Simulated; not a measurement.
## ZrO2 (Cubic zirconia, Fm-3m): energy less the reference against volume, fitted and tested on a withheld row

The database entry behind the starting cell differs from later determinations by our own check (about 0.5 % short), so it need not match the best structure at ambient conditions.

System: ZrO2 (Cubic zirconia, Fm-3m), 2 O and 1 Zr in the cell. From the study “Phonons of ZrO2 (Cubic zirconia, Fm-3m) against volume”.

Method: DFT LDA, scalar-relativistic, plane waves, PAW; PAW set soft_1. Settings shared by all rows: cutoff 420 eV, 8×8×8 k-mesh. The PAW files were made for PBE; the program adapts parts of them to the functional of the run, but their partial waves stay those of PBE, an approximation that was not tested in this session. Only the zone centre was solved, so an instability at another wavevector cannot show here.

Each row is one cell with its response, relaxed at fixed volume as far as symmetry leaves anything free; energies are extrapolated to zero smearing, and E0 is that at rest; shape and atoms are relaxed in each cell where symmetry leaves them free.

Results; the value marked ? is withheld:

| volume (Å³/atom) | energy less the reference (meV/atom) |
| --- | --- |
| 9.5247 | ? |
| 9.7364 | 66.0 |
| 9.948 | 35.7 |
| 10.16 | 15.4 |
| 10.371 | 3.7 |
| 10.477 | 0.9 |
| 10.583 | 0.0 |
| 10.795 | 3.5 |
| 11.006 | 13.4 |
| 11.218 | 29.0 |

Fit the rows given and predict the energy less the reference at volume = 9.5247 Å³/atom.

**Law.** Energy against volume follows the Birch–Murnaghan form, which is a polynomial in the Eulerian strain: third order, a cubic in t = (V/10.477)^(−2/3) − 1. In symbols, E = c0 + c1 t + c2 t² + c3 t³, with energy less the reference in meV/atom.

**Fit.** Least squares on 9 rows gives c0 = 0.93392, c1 = 271.211, c2 = 20377.4 and c3 = 2790.63.

| volume (Å³/atom) | t | computed | fit | computed − fit |
| --- | --- | --- | --- | --- |
| 9.7364 | 0.050088 | 66.0 | 65.99 | 0.01 |
| 9.948 | 0.035144 | 35.7 | 35.75 | -0.05 |
| 10.16 | 0.020694 | 15.4 | 15.30 | 0.10 |
| 10.371 | 0.0068023 | 3.7 | 3.72 | -0.02 |
| 10.477 | 0 | 0.9 | 0.93 | -0.03 |
| 10.583 | -0.0066886 | 0.0 | 0.03 | -0.03 |
| 10.795 | -0.019736 | 3.5 | 3.50 | 0.00 |
| 11.006 | -0.032305 | 13.4 | 13.34 | 0.06 |
| 11.218 | -0.044536 | 29.0 | 29.03 | -0.03 |

The slope vanishes at t = -0.006664, so the minimum lies at V = 10.477 × (1 + t)^(−3/2) = 10.58 Å³/atom. There B = V d²E/dV² = (4/9)(1 + t)² (d²E/dt²) / V = 270 GPa.

**Prediction.** At volume = 9.5247 Å³/atom, t = 0.065591, so the law predicts 107.18 meV/atom. The computed value is 107.0 meV/atom, 0.18 below the prediction. The row lies beyond the fitted rows, so this is an extrapolation. The miss is 3.8 times the rms residual of the fit, 0.05.

Wall times in the study that this comes from, which may hold more runs than are used here (LDA, ZrO2, 3 atoms, k-mesh 8×8×8, cutoff 420 eV), all on 4 threads of Arm Neoverse N1, shared host:

| run | runs | wall time |
| --- | --- | --- |
| cell relaxation | 2 | 1.2 to 3.7 s each |
| DFPT phonons and Raman tensors | 1 | 2.3 min |
| SCF | 9 | 0.62 to 0.67 s each |
| DFPT phonons | 9 | 9.9 to 20 s each |

[Hosts, paths, dates, database ids (printed as entryN), source tags and the programs' standing remarks are cut or masked in the printed files.]
